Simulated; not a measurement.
# Li2HN (R3m): a soft mode frozen in, part 3 of 3

Aim: this structure of Li2HN (R3m) is to be tested for unstable modes, and one is followed downhill.

DFT LDA, scalar-relativistic, plane waves, PAW; PAW set soft_1.

So far. Step 5 (Energy along the mode, all amplitudes (two of the runs …): The lowest of the steps tried is at 0.22 Å, 1.93 meV/atom below the parent; the bottom of the well need not coincide with a step. Step 7 (The new phase in its own primitive cell): The largest force component left is 0.80 meV/Å and the pressure is -0.002 GPa, within the tolerances set. The cell now holds 7.40 Å³/atom. The relaxed cell has a, b, c = 5.136, 10.359, 3.340 Å (conventional setting).

### Step 8. Modes of the new phase, k-mesh 10×10×10

A relaxed structure may still be a saddle point, so its zone-centre modes are computed. The response to a homogeneous field gives the Born charges and the dielectric tensor.

Contents of input.yaml:

```yaml
crystal:
  lattice:
    - [-2.5679475356, 5.1795249938, 1.6698286719]
    - [2.5679475356, -5.1795249938, 1.6698286719]
    - [2.5679475356, 5.1795249938, -1.6698286719]
  atoms:
    - { symbol: Li, position: [0.120028554, 0.2168144515, 0.4101975443] }
    - { symbol: Li, position: [0.5104784091, 0.2266337832, 0.7161553741] }
    - { symbol: Li, position: [0.8066169072, 0.2168144515, 0.0967858975] }
    - { symbol: Li, position: [0.120028554, 0.7098310097, 0.9032141025] }
    - { symbol: Li, position: [0.5104784091, 0.794323035, 0.2838446259] }
    - { symbol: Li, position: [0.8066169072, 0.7098310097, 0.5898024557] }
    - { symbol: H, position: [0.89728932, 0.1604921402, 0.7367971798] }
    - { symbol: H, position: [0.239272591, 0.239272591, 0.0] }
    - { symbol: H, position: [0.4236949604, 0.1604921402, 0.2632028202] }
    - { symbol: "N", position: [0.6178786023, 0.9568280697, 0.6610505326] }
    - { symbol: "N", position: [0.9309986822, 0.9309986822, 0.0] }
    - { symbol: "N", position: [0.2957775371, 0.9568280697, 0.3389494674] }
kpoints:
  mp_grid: { grid: [10, 10, 10] }
hamiltonian:
  xc: lda
  pseudopotentials: { kind: paw, paw: { folder: soft_1 }, xc_functional: pbe }
scf:
  occupations: { method: fixed }
output:
  eigenvalues: true
phonons:
  method: dfpt
  dielectric: true
  rigid_motions: translations
```

Started as:

```
$ dft run input.yaml --threads 4 --pin off --max-ram 10240MiB --backend cpu --events-out ev --progress --plain --runs-dir out
```

Numbers of over 12 decimals in the logs are rounded to 6 here.

Log:

```text
[...]
Crystal: 12 atoms, lattice volume = 88.840 Å³
Basis set: ecut = 420 eV, 1721 PW (Γ), exchange–correlation on 90×90×90 points (8 copies of the dense FFT grid, shifted against one another)
Bands: 30, of which v1, the nominal top of the filled ones, is band 18 counted from 1 (17 counted from 0)
Symmetry: 4 space group operations
k-points: 504 of 1000 (irreducible under 1 space group operation, time reversal used)
[...]
SCF iter   1: F=—  HF=-2386.589672 eV  |F-HF|=—  |Δ(HF+E_count)|=         —  Δρ=7.25e-2  dr2=6.02e0  ethr=3.10e-3  ⟨swp⟩=4.3  Hψ=53413  notcnv=0  defer=4581
[...]
SCF iter  10: F=-2384.996501 eV  HF=-2384.996501 eV  |F-HF|=3.64e-12  |Δ(HF+E_count)|=  5.02e-10  Δρ=2.06e-7  dr2=3.44e-11  ethr=1.00e-12  ⟨swp⟩=11.7  Hψ=105803  notcnv=0
SCF 1 converged in 10 iterations: F = -2384.996501 eV  dr2 = 3.44e-11
[...]
NSCF: frozen V_eff on 5 k-points
DFPT response loops at Γ: preconditioner auto → Resta (q_TF=auto, 2.347 Å⁻¹)  ε∞=5.0 (no band partly filled); β = 1.00, the filter's whole step (`scf.mixing.beta` (0.50) is not read by the response loops at its default; to damp them type it under 1.00, their step now; it binds the ground state too); Broyden in place of MSR1
SCF converged after 10 iterations
Free energy (F): -2384.996501 eV
[...]
Internal energy: -2384.996501 eV  (E = F + TS)
E sigma→0 (E₀):  -2384.996501 eV
Fermi energy:    3.312655 eV
[...]
--- Band table (eV; the first three rows and the last of 504) ---
  k-point 0: bands = [... 14 lower, 1.5173, 2.4351, 3.1255, 3.3127, 6.6375, 8.2116, 8.4685, 10.0256, ... 8 higher]
  k-point 1: bands = [... 14 lower, 1.7226, 2.4399, 3.0635, 3.2279, 6.7393, 8.0873, 8.6620, 10.0190, ... 8 higher]
  k-point 2: bands = [... 14 lower, 2.0075, 2.4554, 2.8143, 3.1254, 6.9772, 7.9652, 8.9723, 10.0107, ... 8 higher]
  k-point 503: bands = [... 14 lower, 2.2998, 2.3867, 2.5793, 2.7546, 5.9851, 8.1556, 8.4613, 10.0978, ... 8 higher]
--- Phonons (Γ-DFPT): 18 representative perturbations + reference, on 504 of 1000 k-points (Σ response iterations 59) ---
  k mesh reduced under 1 symmetry operation, with k and −k counted as one. Each operation leaves every solved perturbation unchanged. A smaller set is not considered because the run solves the response to a homogeneous field
  ASR residual: 1.207e-4 → 0.000e0 eV/Å²; symmetrization residual: 5.168e-7 eV/Å²
  ASR residual per site (eV/Å²): 2.07e-5 3.23e-5 2.07e-5 2.07e-5 3.23e-5 2.07e-5 1.84e-5 5.37e-5 1.84e-5 5.78e-5 1.21e-4 5.78e-5
  Γ frequencies (cm⁻¹): -578.01 0.00 0.00 0.00 94.54 193.77 216.11 273.71 274.55 275.79 316.59 317.63 345.46 368.41 368.89 382.16 385.53 401.62 406.14 422.81 453.90 477.48 489.24 515.51 547.90 563.44 586.75 606.54 923.96 949.01 989.73 992.29 1103.39 3204.60 3205.15 3364.81
  ε∞ (high-frequency dielectric tensor):
        3.977377     0.000000     0.000000
       -0.000000     3.648330     0.000000
       -0.000000     0.000000     3.669903
  softest optical mode at Γ: -578.01 cm⁻¹; the repairs (sum rule, projections) moved no ω² at Γ by more than (4.42 cm⁻¹)²
  Born effective charges Z* (e; rows j = field, columns β = displacement):
    site 0:
         0.84347   -0.03395   -0.04956
        -0.02945    0.83119    0.02570
        -0.04391    0.01936    0.83788
    site 1:
         0.89653   -0.00000   -0.02136
        -0.00000    0.90148    0.00000
        -0.00811    0.00000    0.88127
    site 2:
         0.84347    0.03395   -0.04956
         0.02945    0.83119   -0.02570
        -0.04391   -0.01936    0.83788
    site 3:
         0.84347    0.03395    0.04956
         0.02945    0.83119    0.02570
         0.04391    0.01936    0.83788
    site 4:
         0.89653    0.00000    0.02136
         0.00000    0.90148    0.00000
         0.00811    0.00000    0.88127
    site 5:
         0.84347   -0.03395    0.04956
        -0.02945    0.83119   -0.02570
         0.04391   -0.01936    0.83788
    site 6:
         0.34532    0.00000    0.00000
        -0.00000    0.06068   -0.29815
        -0.00000   -0.27663    0.08584
    site 7:
         0.27540   -0.00000    0.00000
         0.00000    0.25254    0.00000
         0.00000    0.00000   -0.13117
    site 8:
         0.34532    0.00000    0.00000
        -0.00000    0.06068    0.29815
        -0.00000    0.27663    0.08584
    site 9:
        -2.04822   -0.00000    0.00000
        -0.00000   -1.78515    0.29662
        -0.00000    0.13696   -1.76598
    site 10:
        -2.03654   -0.00000    0.00000
         0.00000   -1.93128   -0.00000
         0.00000   -0.00000   -1.62259
    site 11:
        -2.04822   -0.00000    0.00000
        -0.00000   -1.78515   -0.29662
         0.00000   -0.13696   -1.76598
  Z* charge neutrality: 3.922e-5 e pre-enforcement
  k-mesh period / interband length: 33.4 Å / 1.43 Å = 23.40 at k = (-0.5000, -0.5000, -0.5000), direct gap 3.230 eV — 14 or more, which is no proof of convergence
  optical modes at Γ without the LO–TO term, one row a degenerate level:
      ω (cm⁻¹)  modes    IR ((D/Å)²/amu)
       -578.01      1             2.2538
[...]
optical modes at Γ + LO–TO along q̂ = [1.0000, 0.0000, 0.0000]:
      ω (cm⁻¹)  modes    IR ((D/Å)²/amu)
[...]
optical modes at Γ + LO–TO along q̂ = [0.0000, 1.0000, 0.0000]:
      ω (cm⁻¹)  modes    IR ((D/Å)²/amu)
[...]
optical modes at Γ + LO–TO along q̂ = [0.0000, 0.0000, 1.0000]:
      ω (cm⁻¹)  modes    IR ((D/Å)²/amu)
[...]
563.44      1             0.2632
        586.75      1             0.9675
        599.32      1            28.5974
        606.57      1             0.1106
        923.96      1             0.4438
        949.01      1             1.1936
        989.73      1             0.0000
        997.74      1             2.1926
       1103.39      1             0.6653
       3204.87      1             0.2733
       3205.15      1             0.1523
       3364.82      1             0.0113
```

The job ended after 11 min (4 threads of Intel Xeon Platinum 8375C at 2.90GHz (Ice Lake), shared host; peak memory 5 GiB).

Numbers from this step:

```
sum-rule residual before enforcement                    : 1.21e-4 eV/Å²
miss of the charge sum rule                             : 3.92e-5 e
point group                                             : mm2
highest optical mode at the zone centre (no LO-TO term) : 3365 cm⁻¹
lowest optical zone-centre mode                         : -578.0 cm⁻¹
mean high-frequency dielectric constant                 : 3.765
largest Born charge (third of the trace)                : -1.866 e
top of the zone-centre spectrum with the field          : 3365 cm⁻¹
```

Without the LO-TO term. Patterns of degenerate modes are one choice out of their space. The modes at Γ (shares of kinetic energy by element, %) (negative means imaginary); the lowest 24 and highest 6 of 36:

```csv
mode,frequency (cm⁻¹),symmetry,Li %,H %,N %
1,-578.0,B2,4,94,2
2,0.0,acoustic,48,3,48
3,0.0,acoustic,48,3,48
4,0.0,acoustic,48,3,48
5,94.5,B1,87,9,4
6,193.8,A2,90,3,7
7,216.1,A1,60,11,29
8,273.7,A2,88,6,7
9,274.6,B1,98,0,2
10,275.8,B2,16,6,78
11,316.6,A1,0,6,94
12,317.6,B1,53,5,43
13,345.5,B2,41,3,56
14,368.4,A1,42,8,50
15,368.9,B1,81,6,13
16,382.2,B2,0,1,98
17,385.5,A2,50,1,49
18,401.6,A1,59,2,38
19,406.1,B1,23,0,77
20,422.8,A2,64,0,36
21,453.9,B2,91,1,8
22,477.5,A1,92,1,7
23,489.2,B1,87,1,12
24,515.5,A2,98,2,0
31,989.7,A2,11,88,1
32,992.3,A1,21,79,0
33,1103.4,B1,10,89,0
34,3204.6,A1,0,93,7
35,3205.2,B2,0,93,7
36,3364.8,A1,0,94,6
```

Displacements in mode 1 (-578.0 cm⁻¹), the largest set to 1:
```
Li1  0.01  0.01 -0.02
Li2  0.00 -0.04  0.00
Li3 -0.01  0.01  0.02
Li4 -0.01  0.01 -0.02
Li5  0.00 -0.04  0.00
Li6  0.01  0.01  0.02
H7   0.00  0.01 -0.03
H8   0.00  1.00  0.00
H9   0.00  0.01  0.03
N10  0.00 -0.01 -0.01
N11  0.00 -0.03  0.00
N12  0.00 -0.01  0.01
```

Displacements in mode 14 (368.4 cm⁻¹), the largest set to 1:
```
Li1  0.39  0.24 -0.41
Li2  0.03  0.00 -0.24
Li3  0.39 -0.24 -0.41
Li4 -0.39  0.24 -0.41
Li5 -0.03  0.00 -0.24
Li6 -0.39 -0.24 -0.41
H7   0.00  1.00 -0.19
H8   0.00  0.00  0.36
H9   0.00 -1.00 -0.19
N10  0.00  0.55  0.33
N11  0.00  0.00  0.38
N12  0.00 -0.55  0.33
```

Optical modes at the zone centre, without and with the macroscopic field of the longitudinal modes; each column is sorted by frequency, so a row need not hold one and the same mode. Modes with and without the field, by row:

| rank among optical modes | no field (cm⁻¹) | q along (1, 0, 0) (cm⁻¹) | q along (0, 1, 0) (cm⁻¹) | q along (0, 0, 1) (cm⁻¹) |
| --- | --- | --- | --- | --- |
| 1 | -578 | -578 | -569.4 | -578 |
| 2 | 94.5 | 94.5 | 94.5 | 94.5 |
| 3 | 193.8 | 193.8 | 193.8 | 193.8 |
| 4 | 216.1 | 216.1 | 216.1 | 223 |
| 5 | 273.7 | 273.7 | 273.7 | 273.7 |
| 6 | 274.6 | 275.5 | 274.6 | 274.6 |
| 7 | 275.8 | 275.8 | 281 | 275.8 |
| 8 | 316.6 | 316.6 | 316.6 | 316.6 |
| 9 | 317.6 | 345.5 | 317.6 | 317.6 |
| 10 | 345.5 | 352.8 | 368.4 | 345.5 |
| 11 | 368.4 | 368.4 | 368.9 | 368.9 |
| 12 | 368.9 | 382.2 | 382.1 | 382.2 |
| 13 | 382.2 | 385.5 | 385.5 | 383.7 |
| 14 | 385.5 | 400.1 | 401.6 | 385.5 |
| 15 | 401.6 | 401.6 | 406.1 | 406.1 |
| 16 | 406.1 | 422.8 | 422.8 | 422.8 |
| 17 | 422.8 | 453.9 | 440 | 453.9 |
| 18 | 453.9 | 456.1 | 477.5 | 476.7 |
| 19 | 477.5 | 477.5 | 489.2 | 489.2 |
| 20 | 489.2 | 515.5 | 515.5 | 515.5 |
| 21 | 515.5 | 547.9 | 547.9 | 542.7 |
| 22 | 547.9 | 563.4 | 550.9 | 563.4 |
| 23 | 563.4 | 586.8 | 570.6 | 586.8 |
| 24 | 586.8 | 606.5 | 606.5 | 599.3 |
| 25 | 606.5 | 624.7 | 625.6 | 606.6 |
| 26 | 924 | 924 | 926.3 | 924 |
| 27 | 949 | 954.5 | 949 | 949 |
| 28 | 989.7 | 989.7 | 989.7 | 989.7 |
| 29 | 992.3 | 992.3 | 992.3 | 997.7 |
| 30 | 1103 | 1106 | 1103 | 1103 |
| 31 | 3205 | 3205 | 3205 | 3205 |
| 32 | 3205 | 3205 | 3205 | 3205 |
| 33 | 3365 | 3365 | 3365 | 3365 |

Born charge (rows field, columns displacement) (e), principal values of the symmetric part by kind of site:

```
atom  atoms with these values    low  middle   high   mean
 Li1                        4   0.79    0.81   0.91   0.84
 Li2                        2   0.87    0.90   0.91   0.89
  H7                        2  -0.21    0.35   0.36   0.16
  H8                        1  -0.13    0.25   0.28   0.13
 N10                        2  -2.05   -1.99  -1.56  -1.87
 N11                        1  -2.04   -1.93  -1.62  -1.86
```

In full for Li2:

```
 0.90  0.00 -0.02
 0.00  0.90  0.00
-0.01  0.00  0.88
```

High-frequency dielectric tensor:

```
3.98 0.00 0.00
0.00 3.65 0.00
0.00 0.00 3.67
```

Transverse modes; imaginary modes are left out. Lines of the infrared spectrum (strongest = 100):

| position (cm⁻¹) | lines merged | relative intensity |
| --- | --- | --- |
| 216 | 1 | 5.1 |
| 275 | 1 | 2.5 |
| 276 | 1 | 9.0 |
| 318 | 1 | 83 |
| 346 | 1 | 100 |
| 368 | 1 | 52 |
| 369 | 1 | 29 |
| 382 | 1 | 0.1 |
| 402 | 1 | 56 |
| 406 | 1 | 8.5 |
| 454 | 1 | 11 |
| 478 | 1 | 0.6 |
| 489 | 1 | 25 |
| 548 | 1 | 1.3 |
| 563 | 1 | 1.0 |
| 587 | 1 | 3.5 |
| 924 | 1 | 1.6 |
| 949 | 1 | 4.3 |
| 992 | 1 | 4.5 |
| 1103 | 1 | 2.4 |
| 3205 | 2 | 1.5 |

Before it was imposed, the acoustic sum rule was missed by 1.2e-4 eV/Å² and the charge sum rule by 3.9e-5 e. Small misses are needed for a sound result but don't prove that mesh and cutoff are converged. The lowest optical mode is imaginary, 578.0i cm⁻¹, so the energy falls along it.

### Step 9. The phases reached

The phases reached along the modes that were followed are set side by side.

Energies are those of the first relaxation, on the mesh of the frozen mode; space group, volume and gap are those of the last relaxation. Phases, by row:

```
                   mode frozen in  space group  energy from parent (meV/atom)  volume (Å³/atom)  gap on mesh (eV)  lowest zone-centre optical mode (cm⁻¹)  largest shift (Å)
                           parent          R3m                              0             7.758             2.893                                       –                  –
 q = (0, 0.333, 0.333), 474i cm⁻¹           Cm                         -63.96              7.31             2.353                                     140              0.944
q = (0, 0.333, -0.333), 468i cm⁻¹         Imm2                         -52.69               7.4             2.432                                    -578              0.804
```

### Step 10. Summary of results

| Property | Result |
| --- | --- |
| unstable mode of the parent | q = (0, 0.333, -0.333), 468i cm⁻¹ |
| depth at the lowest point sampled | 1.93 meV/atom |
| largest atomic shift at that point | 0.22 Å |
| space group reached (within 0.01 Å) | Imm2 |
| energy gained over the parent (first relaxation, on the mesh of the frozen mode) | 52.7 meV/atom |
| volume per atom, phase reached | 7.40 Å³ |
| gap on the k-mesh, phase reached | 2.43 eV |
| lowest optical zone-centre mode, phase reached | -578 cm⁻¹ |
| highest optical mode at the zone centre (no LO-TO term), phase reached | 3365 cm⁻¹ |

Along this mode the structure falls into Imm2, 52.7 meV/atom below the parent. At the parent's cell the well is 1.928 meV/atom deep on the steps tried, with its lowest point at a shift of 0.22 Å. Relaxing atoms and cell changes the gain by +50.76 meV/atom against the lowest step (energies at zero smearing). Most of the total comes from this relaxation. The new phase still has an imaginary mode at the zone centre of its cell, so it is a saddle point on the way to a lower structure. Of the 2 patterns followed to their end from this parent, this one ends 11.3 meV/atom above the lowest, Cm. Each path keeps the symmetry of its pattern, so a lower phase may lie along a pattern not tried. The program warns that the interpolation holds no quadrupole term, so branches close to Γ can be off in this crystal. The PAW files were made for PBE and serve the other functionals too.

[Logs are printed without paths, hosts, clocks, repeated set-up lines and the standing remarks that a program may print on its own settings, such as how far it seeks lower states.]

[Hosts, paths, dates, database ids (printed as entryN), source tags and the programs' standing remarks are cut or masked in the printed files.]
